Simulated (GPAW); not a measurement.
# InP: what the settings do to the optical spectrum

Settings are changed, step by step, from a base run on InP. The cell comes from an older database entry, whose edges can differ from later determinations, mostly by under a per cent.

Method: DFT, PBE, plane-wave PAW (GPAW data sets), scalar-relativistic, RPA, optical limit, in GPAW 26.7.0.

This is a report of a sequence of runs, with most program output left out.

The database entry behind the starting cell differs from later determinations by our own check (0.1 to 0.3 % short, probably kX units), so it need not match the best structure at ambient conditions.

## Step 1: The starting structure

Symmetry: F-43m, No. 216, cubic system. Conventional cell: a = 5.861 Å, b = 5.861 Å, c = 5.861 Å, α = 90.00°, β = 90.00°, γ = 90.00°. In has 4 P at 2.54 Å nearest. Nearest to P lie 4 In at 2.54 Å. Farther neighbours are not listed.

Coordinates:

```xyz
2
Lattice="0.0000 2.9305 2.9305 2.9305 0.0000 2.9305 2.9305 2.9305 0.0000" Properties=species:S:1:pos:R:3 pbc="T T T"
In    0.0000    0.0000    0.0000
P     4.3957    4.3957    4.3957
```

## Step 2: Bands for the response

The response needs many more empty bands than the density does.

This step: DFT, PBE, plane-wave PAW (GPAW data sets), scalar-relativistic, bands at fixed density (GPAW 26.7.0).

nscf.py reads:

```python
from ase.dft.bandgap import bandgap
from gpaw import GPAW, FermiDirac

calc = GPAW('gs.gpw').fixed_density(kpts={'size': (12, 12, 12), 'gamma': True}, nbands=44, convergence={'bands': 38},
                                    occupations=FermiDirac(0.001), txt='nscf.txt')
print('gap (eV)', bandgap(calc, output=None)[0])
print('direct gap (eV)', bandgap(calc, direct=True, output=None)[0])
print('top band over the Fermi level (eV)', min(calc.get_eigenvalues(kpt=k)[37] for k in range(len(calc.get_ibz_k_points()))) - calc.get_fermi_level())
calc.write('full.gpw', mode='all')
```

Command:

```
OMP_NUM_THREADS=1 python nscf.py
```

Elapsed: 2.1 min, on 1 thread of Arm Neoverse V1, shared host; peak memory 0.25 GiB.

Read-outs, printed or worked out from the files:

- gap on the k-mesh: 0.7102 eV
- direct gap on the mesh: 0.7102 eV

## Step 3: Dielectric function, RPA

Local fields let the induced charge screen the field inside the cell, which as a rule lowers ε, most along directions where the density is uneven.

This step: DFT, PBE, plane-wave PAW (GPAW data sets), scalar-relativistic, RPA, optical limit (GPAW 26.7.0).

df.py reads:

```python
from gpaw.response.df import DielectricFunction

df = DielectricFunction('full.gpw', frequencies={'type': 'nonlinear', 'domega0': 0.03, 'omega2': 8},
                        ecut=70,
                        eta=0.12,
                        nbands=38,
                        txt='df.txt')
for direction in ['x']:
    df.get_dielectric_function(xc='RPA', direction=direction, filename=f'df_{direction}.csv')
```

Command:

```
OMP_NUM_THREADS=1 python df.py
```

Elapsed: 17 s, on 1 thread; peak memory 0.3 GiB.

This step gave:

- electronic dielectric constant ε∞, mean over x, y and z (by symmetry where fewer were run): 11.00

The Im ε, E ∥ x has structure finer than the step of the table below, so its rows give means over 0.5 eV, whole bins alone (the curve runs from 0 to 14.0 eV). Peaks (eV: height): 0.72: 3.41, 2.47: 10.1, 3.10: 11.1, 4.29: 16.9.

Sum at mesh points, not converged in k; values under the direct gap are tails of Lorentzian lines. Table of Im ε, E ∥ x by photon energy; means over each step:

photon energy (eV), Im ε, E ∥ x and a bar:
```
      0.5        1.4 ##
      1.0        1.3 ##
      1.5        2.6 ####
      2.0        3.9 #######
      2.5        8.0 ################
      3.0        9.0 ##################
      3.5        8.2 ################
      4.0       12.5 #########################
      4.5       14.9 ##############################
      5.0       11.2 ######################
      5.5        7.4 ##############
      6.0        6.9 #############
      6.5        5.9 ###########
      7.0        3.8 #######
      7.5        3.0 #####
      8.0        2.6 ####
      8.5        2.3 ####
      9.0        1.7 ###
      9.5        1.4 ##
     10.0        1.4 ##
     10.5        1.1 #
     11.0        0.9 #
     11.5        0.7 #
     12.0        0.6 
     12.5        0.5 
     13.0        0.6 
     13.5        0.5
```

## Step 4: Scissors of 0.25 eV

A scissors shift moves all empty bands up rigidly, as a cheap stand-in for the quasiparticle correction.

Changes to df.py since step 3:

```diff
@@ -6,2 +6,3 @@
                         nbands=38,
+                        eshift=0.25,
                         txt='df.txt')
```

Command:

```
OMP_NUM_THREADS=1 python df.py
```

The job ended after 16 s (1 thread; peak memory 0.3 GiB).

Read-outs, printed or worked out from the files:

| Property | Result |
| --- | --- |
| electronic dielectric constant ε∞, mean over x, y and z (by symmetry where fewer were run) | 10.16 |

The Im ε has structure finer than the step of the table below, so its rows give means over 0.5 eV, whole bins alone (the curve runs from 0 to 14.0 eV). Peaks (eV: height): base run 0.72: 3.41, 2.47: 10.1, 3.10: 11.1, 4.29: 16.9; scissors of 0.25 eV 0.98: 3.37, 2.74: 9.96, 3.38: 11.1, 4.56: 17.0.

The runs together. Table of Im ε by photon energy; means over each step:

```
photon energy (eV)  base run  scissors of 0.25 eV
               0.5      1.38                0.351
               1.0      1.32                 2.01
               1.5      2.56                 1.89
               2.0      3.91                 2.88
               2.5      8.02                 6.16
               3.0      9.01                 8.11
               3.5      8.19                 8.88
               4.0      12.5                 9.77
               4.5      14.9                 14.9
               5.0      11.2                 14.0
               5.5      7.38                 8.10
               6.0      6.91                 7.08
               6.5      5.91                 7.10
               7.0      3.83                 4.36
               7.5      3.01                 3.46
               8.0      2.60                 2.72
               8.5      2.30                 2.44
               9.0      1.70                 2.12
               9.5      1.45                 1.48
              10.0      1.44                 1.52
              10.5      1.08                 1.24
              11.0     0.852                0.953
              11.5     0.736                0.830
              12.0     0.593                0.629
              12.5     0.524                0.559
              13.0     0.561                0.537
              13.5     0.467                0.533
```

ε∞ goes from 11.0 to 10.2, at about the same cost with the bands' step included (this step alone took 16 s, against 17 s).

## Step 5: Scissors of 0.5 eV

Changes to df.py since step 4:

```diff
@@ -6,3 +6,3 @@
                         nbands=38,
-                        eshift=0.25,
+                        eshift=0.5,
                         txt='df.txt')
```

Command:

```
OMP_NUM_THREADS=1 python df.py
```

It took 16 s on 1 thread; peak memory 0.3 GiB.

Numbers from this step:

- electronic dielectric constant ε∞, mean over x, y and z (by symmetry where fewer were run): 9.502

The Im ε has structure finer than the step of the table below, so its rows give means over 0.25 eV, whole bins alone (the curve runs from 0 to 14.0 eV). Peaks (eV: height): base run 0.716: 3.41, 2.470: 10.1, 3.098: 11.1, 4.290: 16.9; scissors of 0.5 eV 1.212: 3.48, 2.978: 10.1, 3.594: 11.1, 4.793: 16.9.

The runs together. Im ε against photon energy; means over each step:

```
photon energy (eV)  base run  scissors of 0.5 eV
              0.25     0.232              0.0622
              0.50      1.07               0.147
              0.75      2.64               0.325
              1.00     0.994                1.14
              1.25      1.53                2.69
              1.50      3.15                1.04
              1.75      2.32                1.56
              2.00      4.25                3.18
              2.25      5.37                2.36
              2.50      9.08                4.28
              2.75      7.52                5.41
              3.00      9.48                9.11
              3.25      8.49                7.56
              3.50      8.22                9.53
              3.75      9.58                8.53
              4.00      12.4                8.26
              4.25      15.8                9.62
              4.50      14.2                12.4
              4.75      14.7                15.9
              5.00      11.0                14.2
              5.25      7.92                14.8
              5.50      7.12                11.1
              5.75      7.29                7.96
              6.00      6.61                7.15
              6.25      7.47                7.33
              6.50      5.86                6.67
              6.75      4.25                7.51
              7.00      3.76                5.91
              7.25      3.47                4.29
              7.50      3.02                3.79
              7.75      2.65                3.51
              8.00      2.60                3.04
              8.25      2.46                2.68
              8.50      2.28                2.62
              8.75      2.19                2.48
              9.00      1.62                2.30
              9.25      1.47                2.21
              9.50      1.43                1.64
              9.75      1.53                1.48
             10.00      1.46                1.44
             10.25      1.20                1.55
             10.50      1.10                1.48
             10.75     0.935                1.21
             11.00     0.838                1.11
             11.25     0.837               0.946
             11.50     0.743               0.850
             11.75     0.604               0.845
             12.00     0.606               0.754
             12.25     0.543               0.614
             12.50     0.531               0.613
             12.75     0.518               0.551
             13.00     0.575               0.539
             13.25     0.534               0.525
             13.50     0.458               0.583
             13.75     0.435               0.543
```

ε∞ goes from 11.0 to 9.50, at about the same cost with the bands' step included (this step alone took 16 s, against 17 s).

## Step 6: Scissors of 0.75 eV

Changes to df.py since step 5:

```diff
@@ -6,3 +6,3 @@
                         nbands=38,
-                        eshift=0.5,
+                        eshift=0.75,
                         txt='df.txt')
```

Command:

```
OMP_NUM_THREADS=1 python df.py
```

The job ended after 16 s (1 thread; peak memory 0.3 GiB).

Read-outs, printed or worked out from the files:

```
electronic dielectric constant ε∞, mean over x, y and z (by symmetry where fewer were run) : 8.963
main peak of Im epsilon, first axis                                                        : 5.052 eV
```

The Im ε has structure finer than the step of the table below, so its rows give means over 0.25 eV, whole bins alone (the curve runs from 0 to 14.0 eV). Peaks (eV: height): base run 0.716: 3.41, 2.470: 10.1, 3.098: 11.1, 4.290: 16.9; scissors of 0.75 eV 1.451: 3.43, 3.220: 10.1, 3.850: 11.1, 5.029: 16.8.

The runs together. Table of Im ε by photon energy; means over each step:

```
photon energy (eV)  base run  scissors of 0.75 eV
              0.25     0.232               0.0423
              0.50      1.07               0.0932
              0.75      2.64                0.171
              1.00     0.994                0.346
              1.25      1.53                 1.16
              1.50      3.15                 2.70
              1.75      2.32                 1.05
              2.00      4.25                 1.58
              2.25      5.37                 3.19
              2.50      9.08                 2.36
              2.75      7.52                 4.29
              3.00      9.48                 5.42
              3.25      8.49                 9.11
              3.50      8.22                 7.57
              3.75      9.58                 9.53
              4.00      12.4                 8.56
              4.25      15.8                 8.27
              4.50      14.2                 9.64
              4.75      14.7                 12.4
              5.00      11.0                 15.9
              5.25      7.92                 14.3
              5.50      7.12                 14.8
              5.75      7.29                 11.1
              6.00      6.61                 7.98
              6.25      7.47                 7.16
              6.50      5.86                 7.35
              6.75      4.25                 6.67
              7.00      3.76                 7.53
              7.25      3.47                 5.94
              7.50      3.02                 4.30
              7.75      2.65                 3.81
              8.00      2.60                 3.52
              8.25      2.46                 3.05
              8.50      2.28                 2.70
              8.75      2.19                 2.63
              9.00      1.62                 2.50
              9.25      1.47                 2.31
              9.50      1.43                 2.23
              9.75      1.53                 1.64
             10.00      1.46                 1.49
             10.25      1.20                 1.45
             10.50      1.10                 1.56
             10.75     0.935                 1.49
             11.00     0.838                 1.22
             11.25     0.837                 1.12
             11.50     0.743                0.952
             11.75     0.604                0.854
             12.00     0.606                0.850
             12.25     0.543                0.758
             12.50     0.531                0.619
             12.75     0.518                0.617
             13.00     0.575                0.555
             13.25     0.534                0.542
             13.50     0.458                0.528
             13.75     0.435                0.587
```

ε∞ goes from 11.0 to 8.96, at about the same cost with the bands' step included (this step alone took 16 s, against 17 s).

## Step 7: Scissors of 1 eV

Changes to df.py since step 6:

```diff
@@ -6,3 +6,3 @@
                         nbands=38,
-                        eshift=0.75,
+                        eshift=1,
                         txt='df.txt')
```

Command:

```
OMP_NUM_THREADS=1 python df.py
```

Run time: 16 s. Hardware: 1 thread; peak memory 0.3 GiB.

Numbers from this step:

| Quantity | Value |
| --- | --- |
| electronic dielectric constant ε∞, mean over x, y and z (by symmetry where fewer were run) | 8.507 |
| main peak of Im epsilon, first axis | 5.303 eV |

(Part 1 of 2 ends here.)

[Machine, clock and banner lines and Python warnings are left out of the logs.]

[Logs are printed without paths, hosts, clocks, repeated set-up lines and the standing remarks that a program may print on its own settings, such as how far it seeks lower states.]

[Hosts, paths, dates, database ids (printed as entryN), source tags and the programs' standing remarks are cut or masked in the printed files.]
